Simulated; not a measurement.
# Monolayer T-CdI2: surface electronic structure, part 2 of 4

Wanted: the bands by layer, the work function or ionisation potential, and valence spectra of monolayer T-CdI2.

DFT, PBEsol, plane-wave PAW, default files, scalar-relativistic (the session's first sound run).

So far, gap on the k-mesh (eV): step 2 (the crystal that the slab is cut from) 2.24.

## Step 3: Relaxing the atoms

System of this step: CdI2. The cell holds 3 atoms: 2 I and 1 Cd. Cell: a = 4.289 Å, b = 4.289 Å, c = 18.437 Å, α = 90.0°, β = 90.0°, γ = 120.0°. It derives from CdI2. How the cell was made: sheets cut from a layered crystal; 1 sheet. Regions: L1, 1 atom (1 I); L2, 1 atom (1 Cd); L3, 1 atom (1 I). Vacuum lies along c.

The cut or typed positions aren't at rest, and spectra shift with geometry, so the relaxation comes first. A dispersion term is on.

Input file input.yaml:

```yaml
crystal:
  lattice:
    - [4.288703176, 0.0, 0.0]
    - [-2.144351588, 3.714125899, 0.0]
    - [0.0, 0.0, 18.4365180971]
  atoms:
    - { symbol: I, position: [0.333333333, 0.666666667, 0.593198674] }
    - { symbol: Cd, position: [0.666666667, 0.333333333, 0.50008853] }
    - { symbol: I, position: [0.0, 0.0, 0.406801326] }
kpoints:
  mp_grid: { grid: [6, 6, 1] }
scf:
  occupations: { method: fermi_dirac, width: 0.02 }
  n_extra_bands: 8
hamiltonian:
  xc: pbesol
  pseudopotentials: { kind: paw }
  dispersion: d3bj
output:
  forces: true
  write_potential: true
  volumetric_format: []
relax:
  f_tol: 0.03
  max_steps: 45
```

The run is started by

```
> dft run input.yaml --threads 2 --pin off --max-ram 4096MiB --backend cpu --events-out ev --progress --plain --runs-dir out
```

Numbers of over 12 decimals in the logs are rounded to 6 here.

What it wrote:

```text
[...]
Crystal: 3 atoms, lattice volume = 293.671 Å³
Basis set: ecut = 420 eV, 5707 PW (Γ), exchange–correlation on 60×60×250 points (8 copies of the dense FFT grid, shifted against one another)
Bands: 35, of which v1, the nominal top of the filled ones, is band 27 counted from 1 (26 counted from 0)
Symmetry: 6 space group operations
[...]
k-points: 7 of 36 (time reversal used)
[...]
SCF iter   1: F=—  HF=-23050.890046 eV  |F-HF|=—  |Δ(HF+E_count)|=         —  Δρ=1.92e-3  dr2=1.02e-2  ethr=1.77e-3  ⟨swp⟩=10.9  Hψ=1347  notcnv=0
[...]
SCF iter   6: F=-23050.887999 eV  HF=-23050.887998 eV  |F-HF|=2.53e-7  |Δ(HF+E_count)|=   3.68e-6  Δρ=6.60e-6  dr2=1.38e-7  ethr=6.15e-9  ⟨swp⟩=8.6  Hψ=1601  notcnv=0
SCF 1 converged in 6 iterations: F = -23050.887999 eV  dr2 = 1.38e-7
[...]
relax step   1: F+E_penalty+E_count = -23050.88799867 eV  Δ(F+E_penalty+E_count) = +0.000e0 eV  max|allowed force component| = 2.702e-1 eV/Å  Δτ_max = 0.0000 Å  (6 SCF iters, dr2 threshold 2.25e-5 eV, accepted)
[...]
iter 1 solved again at ethr=6.99e-6 eV; its pass at ethr=3.10e-3 eV (dr2=3.78e-3 eV) is discarded
SCF iter   1: F=—  HF=-23050.898302 eV  |F-HF|=—  |Δ(HF+E_count)|=         —  Δρ=1.57e-3  dr2=5.88e-3  ethr=6.99e-6  ⟨swp⟩=2.1  Hψ=1018  notcnv=0  defer=18
eigensolver tolerance schedule calibrated: the retry pair's looser diagonalisation under-reported the residual by θ = 0.36 (0.14/decade); ethr = c·dr2/N_el runs at the constant in force after the calibration composes with the one it found (an armed cap, an earlier calibration), c = 5.5e-2
[...]
SCF iter   2: F=—  HF=-23050.896951 eV  |F-HF|=—  |Δ(HF+E_count)|=   1.35e-3  Δρ=7.64e-4  dr2=9.92e-4  ethr=5.95e-6  ⟨swp⟩=2.6  Hψ=312  notcnv=0  defer=18
[...]
SCF iter   5: F=-23050.896745 eV  HF=-23050.896746 eV  |F-HF|=1.87e-6  |Δ(HF+E_count)|=   2.47e-6  Δρ=1.87e-5  dr2=3.01e-6  ethr=4.62e-9  ⟨swp⟩=11.0  Hψ=1674  notcnv=0
SCF 2 converged in 5 iterations: F = -23050.896745 eV  dr2 = 3.01e-6
  Residual-converged pass: ⟨swp⟩=1.1  Hψ=274  notcnv=0  max |occ|·‖R‖ = 7.0e-9 eV (tolerance 1.0e-8 eV)  dr2=3.01e-6  dr2_onsite=7.54e-8  max |Δocc| = 0.0e0
relax step   2: F+E_penalty+E_count = -23050.89674460 eV  Δ(F+E_penalty+E_count) = -8.746e-3 eV  max|allowed force component| = 1.821e-1 eV/Å  Δτ_max = 0.0909 Å  (5 SCF iters, dr2 threshold 4.56e-6 eV, accepted)
SCF iter   1: F=—  HF=-23050.903394 eV  |F-HF|=—  |Δ(HF+E_count)|=         —  Δρ=6.57e-4  dr2=9.32e-4  ethr=1.89e-5  ⟨swp⟩=5.9  Hψ=710  notcnv=0  defer=18
[...]
SCF iter   4: F=-23050.902953 eV  HF=-23050.902953 eV  |F-HF|=4.86e-8  |Δ(HF+E_count)|=   4.77e-6  Δρ=2.04e-5  dr2=1.42e-6  ethr=3.84e-9  ⟨swp⟩=9.1  Hψ=1713  notcnv=0
SCF 3 converged in 4 iterations: F = -23050.902953 eV  dr2 = 1.42e-6
relax step   3: F+E_penalty+E_count = -23050.90295333 eV  Δ(F+E_penalty+E_count) = -6.209e-3 eV  max|allowed force component| = 1.468e-2 eV/Å  Δτ_max = 0.0377 Å  (4 SCF iters, dr2 threshold 2.07e-6 eV, accepted)
[...]
SCF iter   4: F=-23050.902954 eV  HF=-23050.902954 eV  |F-HF|=1.11e-8  |Δ(HF+E_count)|=   6.99e-8  Δρ=1.44e-6  dr2=1.46e-8  ethr=1.85e-10  ⟨swp⟩=9.3  Hψ=1348  notcnv=0
SCF 4 converged in 4 iterations: F = -23050.902954 eV  dr2 = 1.46e-8
relax step   4: F+E_penalty+E_count = -23050.90295375 eV  Δ(F+E_penalty+E_count) = -4.210e-7 eV  max|allowed force component| = 1.486e-2 eV/Å  Δτ_max = 0.0000 Å  (4 SCF iters, accepted)
NSCF: frozen V_eff on 7 k-points
the band table was solved once a step of the walk had ended and its energy, with any forces and stress, was formed, with the checks that follow a solve (1453 applications of the Hamiltonian). They found nothing against the state; the energy, forces and stress were not computed again (output.eigenvalues in the input reference)
SCF converged after 4 iterations
Free energy (F): -23050.902954 eV
[...]
Internal energy: -23050.902954 eV  (E = F + TS)
E sigma→0 (E₀):  -23050.902954 eV
Fermi energy:    -0.610761 eV
[...]
--- Forces (eV/Å), atoms counted from 1 ---
  atom   1  I      0.00000000    -0.00000000    -0.01321399
  atom   2  Cd    -0.00000000    -0.00000000    -0.00163979
  atom   3  I      0.00000000     0.00000000     0.01485577
  max |Σ_I F_I| component: 1.99e-6 eV/Å
--- Band table (eV; the first three rows and the last of 7) ---
  k-point 0: bands = [... 23 lower, -2.2002, -2.2002, -1.9038, -1.9038, 0.9898, 2.4930, 4.1740, 4.2488, ... 4 higher]
  k-point 1: bands = [... 23 lower, -2.5541, -2.5484, -2.4588, -1.8898, 1.4928, 3.1634, 3.9034, 4.3957, ... 4 higher]
  k-point 2: bands = [... 23 lower, -3.2492, -3.0644, -2.2845, -1.9842, 1.0379, 3.3183, 4.4100, 5.1322, ... 4 higher]
  k-point 6: bands = [... 23 lower, -4.2022, -3.8352, -2.3693, -2.3689, 1.3791, 4.4420, 4.4426, 5.8110, ... 4 higher]
--- Relaxed structure (4 steps of the walk, 4 accepted, 0 SCFs on fresh bases) ---
  F+E_penalty+E_count = -23050.90295375 eV   max|allowed force component| = 1.486e-2 eV/Å
  atoms:
    - { symbol: I, position: [0.333333, 0.666667, 0.590366] }
    - { symbol: Cd, position: [0.666667, 0.333333, 0.500040] }
    - { symbol: I, position: [2.0466848948370387e-18, 0, 0.409683] }
```

Run time: 23 s. Hardware: 2 threads of Intel Xeon Platinum 8375C at 2.90GHz (Ice Lake), shared host; peak memory 0.56 GiB; 36 s of CPU time.

Step by step:

```
step  energy less that of the first step (eV)  largest force component (eV/Å)
   1                                   0.0000                          0.2702
   2                                  -0.0087                          0.1821
   3                                  -0.0150                          0.0147
   4                                  -0.0150                          0.0149
```

The run keeps the 6 symmetry operations that it works with, so distortions that break them were not tested.

The atoms that moved most (Å):

```
atom     dx     dy      dz  length
  I3  0.000  0.000   0.053   0.053
  I1  0.000  0.000  -0.052   0.052
```

The relaxed structure:

```xyz
3
Lattice="4.2887 0.0000 0.0000 -2.1444 3.7141 0.0000 0.0000 0.0000 18.4365" Properties=species:S:1:pos:R:3
I     0.0000    2.4761   10.8843
Cd    2.1444    1.2380    9.2190
I     0.0000    0.0000    7.5531
```

This step gave:

| Quantity | Value |
| --- | --- |
| free energy | -23050.9030 eV |
| Fermi energy | -0.6108 eV |
| symmetry operations | 6 |
| gap on the k-mesh | 2.541 eV |
| ionisation potential, upper face | 6.416 eV |
| upper vacuum level less the lowest empty level (Kohn–Sham affinity) | 3.874 eV |
| ionisation potential, lower face | 6.416 eV |

The relaxation ends 5.0 meV an atom lower, with a largest force component of 0.015 eV/Å.

## Step 4: Bands by layer

The main run: bands along the zone's path, the projected DOS and the planar potential.

Input file input.yaml:

```yaml
crystal:
  lattice:
    - [4.2887031756, 0.0, 0.0]
    - [-2.1443515878, 3.7141258994, 0.0]
    - [0.0, 0.0, 18.4365180971]
  atoms:
    - { symbol: I, position: [0.3333333333, 0.6666666667, 0.5903658056] }
    - { symbol: Cd, position: [0.6666666667, 0.3333333333, 0.5000395242] }
    - { symbol: I, position: [0.0, 0.0, 0.4096832002] }
kpoints:
  mp_grid: { grid: [6, 6, 1] }
scf:
  occupations: { method: fermi_dirac, width: 0.02 }
  n_extra_bands: 8
hamiltonian:
  xc: pbesol
  pseudopotentials: { kind: paw }
output:
  forces: true
  write_potential: true
  volumetric_format: []
  efg: { contact_densities: true }
  dos:
    projected: true
    de: 0.05
    e_range: [-30, 12]
    method: { smearing: { sigma: 0.12, scheme: gaussian } }
  eigenstates:
    kpoints:
      - [0.33333333, 0.33333333, 0.0]
      - [0.31666667, 0.31666667, 0.0]
      - [0.3, 0.3, 0.0]
      - [0.28333333, 0.28333333, 0.0]
      - [0.26666667, 0.26666667, 0.0]
      - [0.25, 0.25, 0.0]
      # [... 40 more points ...]
      - [0.36666667, 0.26666667, 0.0]
      - [0.35, 0.3, 0.0]
    e_range: [-8.0, 6.0]
    unfold:
      supercell_matrix: [[1, 0, 0], [0, 1, 0], [0, 0, 1]]
      layers:
        axis: 3
        edges: [0.189841, 0.430123, 0.453445, 0.546555, 0.569877, 0.810159]
```

What it wrote:

```text
Warning: at least one further symmetry operation maps every atom of the structure, as the run holds it, onto an atom to within 2.00e-5 (fractional), and is not used: no operation is sought that the atoms, as the run holds them, miss by more than 2.00e-5, twice crystal.symmetry.tolerance (1.0e-5). The run uses 6 unitary operations. The run imposes no operation that its atoms and lattice do not hold. Figures that only  [...]
[...]
Crystal: 3 atoms, lattice volume = 293.671 Å³
Basis set: ecut = 420 eV, 5707 PW (Γ), exchange–correlation on 60×60×250 points (8 copies of the dense FFT grid, shifted against one another)
Bands: 35, of which v1, the nominal top of the filled ones, is band 27 counted from 1 (26 counted from 0)
Symmetry: 6 space group operations
[...]
k-points: 7 of 36 (time reversal used)
[...]
SCF iter   1: F=—  HF=-23050.288557 eV  |F-HF|=—  |Δ(HF+E_count)|=         —  Δρ=1.97e-3  dr2=1.14e-2  ethr=1.77e-3  ⟨swp⟩=11.4  Hψ=1357  notcnv=0
[...]
SCF iter   9: F=-23050.285833 eV  HF=-23050.285833 eV  |F-HF|=6.84e-10  |Δ(HF+E_count)|=   1.94e-8  Δρ=3.13e-7  dr2=8.56e-10  ethr=3.96e-11  ⟨swp⟩=10.3  Hψ=1438  notcnv=0
SCF 1 converged in 9 iterations: F = -23050.285833 eV  dr2 = 8.56e-10
[...]
SCF converged after 9 iterations
an eigenvalue changed by more than its tolerance at an iteration that met the thresholds in force, so the SCF went on 1 time: the last check found none over its tolerance
Free energy (F): -23050.285833 eV
[...]
Internal energy: -23050.285833 eV  (E = F + TS)
E sigma→0 (E₀):  -23050.285833 eV
Fermi energy:    -0.610716 eV
[...]
--- Forces (eV/Å), atoms counted from 1 ---
  atom   1  I      0.00000000     0.00000000     0.03181187
  atom   2  Cd    -0.00000000    -0.00000000    -0.00157857
  atom   3  I      0.00000000    -0.00000000    -0.03023275
  max |Σ_I F_I| component: 5.56e-7 eV/Å
[...]
atom   1  I  V_zz =   -10.239334   η = 0.0000   by run symmetry: allowed
            electrostatic potential = -8879.123949 V   contact ρ = 1601686.920909 e/Å³
  atom   2  Cd V_zz =    +0.613847   η = 0.0000   by run symmetry: allowed
            electrostatic potential = -7694.836277 V   contact ρ = 1034362.186475 e/Å³
  atom   3  I  V_zz =   -10.217249   η = 0.0000   by run symmetry: allowed
            electrostatic potential = -8879.124986 V   contact ρ = 1601686.925938 e/Å³
--- Band table (eV; the first three rows and the last of 7) ---
  k-point 0: bands = [... 23 lower, -2.2001, -2.2001, -1.9038, -1.9038, 0.9899, 2.4931, 4.1750, 4.2490, ... 4 higher]
  k-point 1: bands = [... 23 lower, -2.5541, -2.5484, -2.4587, -1.8898, 1.4928, 3.1634, 3.9035, 4.3959, ... 4 higher]
  k-point 2: bands = [... 23 lower, -3.2492, -3.0643, -2.2845, -1.9841, 1.0379, 3.3183, 4.4100, 5.1326, ... 4 higher]
  k-point 6: bands = [... 23 lower, -4.2022, -3.8351, -2.3693, -2.3689, 1.3791, 4.4421, 4.4427, 5.8110, ... 4 higher]
```

Wall time 36 s (2 threads); peak memory 0.71 GiB.

Numbers from this step:

- free energy: -23050.2858 eV
- Fermi energy: -0.6107 eV
- share of occupied states in no projected shell: 0.0095 of the occupied states in the window
- ionisation potential, upper face: 6.415 eV
- ionisation potential, lower face: 6.415 eV

A(k,E), total over k along the path and E. Zero: valence-band maximum.

Values in eV⁻¹, 12 rows by 16 columns, each cell a mean:
```
1.3 1.1 1.5 2.1 2.3 2.6 3.3 3.1 2.0 1.3 0.9 0.9 0.9 0.9 1.4 1.4
0.0 0.1 0.1 0.1 0.4 0.9 0.8 0.9 0.9 0.8 0.8 0.8 0.9 0.4 0.1 0.0
0.7 0.7 0.7 0.8 0.8 0.5 0.2 0.3 0.8 0.7 0.1 0.1 0.1 0.1 0.2 0.6
0.3 0.3 0.2 0.1 0.1 0.5 0.8 0.7 0.2 0.3 0.8 0.9 0.9 0.8 0.7 0.3
0.0 0.0 0.0 0.0 0.0 0.1 0.1 0.1 0.0 0.0 0.0 0.1 0.1 0.1 0.0 0.0
0.1 0.1 0.1 0.2 0.2 0.6 1.1 0.8 0.6 0.5 0.4 0.3 0.2 0.2 0.1 0.1
1.7 1.7 2.0 2.5 2.9 3.7 3.3 3.5 3.3 2.6 1.9 1.7 1.7 1.7 1.7 1.7
1.1 1.5 1.6 1.7 1.3 0.2 0.1 0.1 0.6 1.3 1.6 1.7 1.7 1.7 1.7 1.1
1.6 1.2 0.8 0.4 0.6 0.6 0.6 0.6 0.6 0.5 0.8 0.9 0.9 0.9 1.1 1.6
0.9 0.9 0.9 0.7 0.4 0.3 0.3 0.3 0.3 0.5 0.8 0.9 0.9 0.9 0.9 0.9
0.0 0.0 0.0 0.0 0.0 0.0 0.0 0.0 0.0 0.0 0.0 0.0 0.0 0.0 0.0 0.0
0.0 0.0 0.0 0.0 0.0 0.0 0.0 0.0 0.0 0.0 0.0 0.0 0.0 0.0 0.0 0.0
```
Columns: k along the path (Å⁻¹) from 0 to 2.31; rows upwards: E (eV) from -6.42 to 6.36.

A(k,E), top over k along the path and E. Zero: valence-band maximum.

Ten even steps from '0' (0.00 eV⁻¹) to '9' (1.65 eV⁻¹), each cell a mean:
```
332234433357775444222222112433
000001244220001210011000121000
000000000210001222111222100000
000000000002221000000000000000
000000000000000000000000000000
222221111111111111110000001222
000000000000100000001122210000
000000000000000000000000000000
000000000000000000000000000000
000000000000000000000000000000
000000000123332221111000000000
443334567789999754445555555444
112244324642224566421100000111
012311353000000022234455543210
653343200000000001220000002356
122110000000000000002222222221
000011112211111122110000000000
111110000000000000001111111111
000000000000000000000000000000
000000000000000000000000000000
000000000000000000000000000000
000000000000000000000000000000
```
Columns: k along the path (Å⁻¹) from 0 to 2.31; rows upwards: E (eV) from -6.42 to 6.36.

A(k,E), middle over k along the path and E. Zero: valence-band maximum.

Ten even steps from '_' (0.00 eV⁻¹) to '@' (1.46 eV⁻¹), each cell a mean:
```
##++====++++==--::::++@@@@@@**--::--::::::::::::....--######
________....::==++----..__..::::..____....______..::..______
__________________::..______..::::::......::::::..__________
______________________::::::..______________________________
____________......__________________________________________
--------------::::----::..::------------..__________::------
______________________......__________..------------..______
____________________________________________________________
____________________________________________________________
____________________________________________________________
____________________..........______________________________
------::::::--------============----------------------------
__......::::::..--==--::::::::--------::..__________________
____........--==::______________::....::--==========--..____
==========--::____________________..::::____________::--====
::::....________________________________::::::::::::::::::::
______....------==--------------==------..__________________
------::::______________________________::------------------
____________________________________________________________
____________________________________________________________
____________________________________________________________
____________________________________________________________
```
Columns: k along the path (Å⁻¹) from 0 to 2.31; rows upwards: E (eV) from -6.42 to 6.36.

Peaks of A(k,E) at the labelled points: for each region the eleven nearest the zero at most, each over 6 % of that point's highest, and the highest may be left out; weight and spread sum the levels within three half widths or 0.3 eV, so near peaks share levels. Peaks of the spectral function, the first 40 of 63 rows:

```
point  weight on  E (eV)  A (1/eV)  weight near the peak  rms spread of levels (eV)
    K      total   -3.72     3.994                     1                          0
    K      total   -2.32     8.078                     2                          0
    K      total   -1.94     4.352                     1                          0
    K      total   -0.48     7.987                     2                          0
    K      total    3.26     3.932                     1                          0
    K      total    6.34     7.904                     2                          0
    K        top   -3.72     0.843                  0.21                          0
    K        top   -2.32     2.236                  0.55                          0
    K        top   -1.94     1.505                 0.352                          0
    K        top   -0.48     2.524                 0.632                          0
    K        top    3.26      1.04                 0.265                          0
    K        top    6.34     1.942                 0.492                          0
    K     middle   -3.72     1.466                 0.368                          0
    K     middle   -2.32     2.313                 0.581                          0
    K     middle   -1.94     0.488                 0.095                          0
    K     middle   -0.48     1.768                 0.443                          0
    K     middle    3.26     1.453                  0.37                          0
    K     middle    6.34     3.265                 0.826                          0
    Γ      total   -3.18     3.994                     1                          0
    Γ      total   -0.68      4.45                     1                          0
    Γ      total    -0.3     8.599                     4                      0.148
    Γ      total   -0.02      8.53                     4                      0.148
    Γ      total    2.88     4.015                     1                          0
    Γ      total    4.38     4.024                     1                          0
    Γ      total    6.16     12.73                     4                      0.048
    Γ        top   -3.18     0.949                 0.237                          0
    Γ        top   -0.68     1.335                 0.295                          0
    Γ        top    -0.3     2.962                 1.376                      0.148
    Γ        top   -0.02     2.916                 1.376                      0.148
    Γ        top    2.88     0.875                 0.217                          0
    Γ        top    4.38     1.066                 0.265                          0
    Γ        top    6.14     2.917                 0.922                      0.046
    Γ     middle   -3.18     1.664                 0.418                          0
    Γ     middle   -0.68     1.021                 0.241                          0
    Γ     middle    -0.3     1.071                 0.526                      0.148
    Γ     middle   -0.02     1.211                 0.526                      0.148
    Γ     middle    2.88     1.395                 0.349                          0
    Γ     middle    4.38     0.944                 0.234                          0
    Γ     middle    6.18     4.081                 1.069                      0.026
    M      total    -3.8     3.959                     1                          0
```

The DOS has structure finer than the step of the table below, so its rows give means over 1 eV, whole bins alone (the curve runs from -13.7 to 7.35 eV). Peaks (eV: height): total -11.3: 12.3, -7.2: 31.0, -0.5: 8.36, 7.1: 9.41; I 5p -2.5: 2.97, -1.8: 4.28, -1.3: 5.75, -0.5: 8.07; Cd 4d -7.2: 30.4; I 5s -11.3: 11.8; Cd 5s -3.7: 1.35, 2.6: 0.401, 3.1: 1.76, 3.4: 1.46.

* holds the states left over by the projection beside any projected weight of its own. DOS against E, zero at the valence-band maximum; means over each step; values in states/eV/cell:

```
E (eV)   total     I 5p    Cd 4d     I 5s    Cd 5s   Cd 5p*
   -13       0        0        0        0        0        0
   -12    1.08  0.00989  0.00871    0.969   0.0944  0.00126
   -11    2.92   0.0115   0.0877     2.78   0.0289  0.00517
   -10       0        0        0        0        0        0
    -9       0        0        0        0        0        0
    -8   0.459   0.0131    0.444  0.00144   1.4e-4   4.8e-4
    -7    9.54    0.156     9.28   0.0896  0.00485  0.00663
    -6       0        0        0        0        0        0
    -5       0        0        0        0        0        0
    -4    1.13    0.661   0.0139   0.0271    0.419  0.00700
    -3    1.60     1.23   0.0131   0.0647    0.267   0.0323
    -2    2.35     2.22   0.0217  0.00583  0.00873   0.0886
    -1    3.84     3.68   0.0454  0.00603  0.00967   0.0957
     0    3.08     2.99   0.0743   7.2e-4  0.00163   0.0162
     1       0        0        0        0        0        0
     2  0.0595   0.0210   1.1e-4   5.1e-4   0.0325  0.00533
     3    1.81    0.682  0.00160   0.0356    0.923    0.166
     4   0.179   0.0507   8.7e-5  0.00446   0.0659   0.0583
     5   0.842   0.0209   5.2e-5  0.00275   0.0227    0.795
     6    3.87   0.0920   5.1e-4  0.00298   0.0284     3.74
```

[end of part 2 of 4]

[Logs are printed without paths, hosts, clocks, repeated set-up lines and the standing remarks that a program may print on its own settings, such as how far it seeks lower states.]

[Hosts, paths, dates, database ids (printed as entryN), source tags and the programs' standing remarks are cut or masked in the printed files.]

[Maps of the electrostatic potential energy from the program leave out the sawtooth potential of an applied field or a dipole correction, so their vacuum need not be flat; work functions include it.]
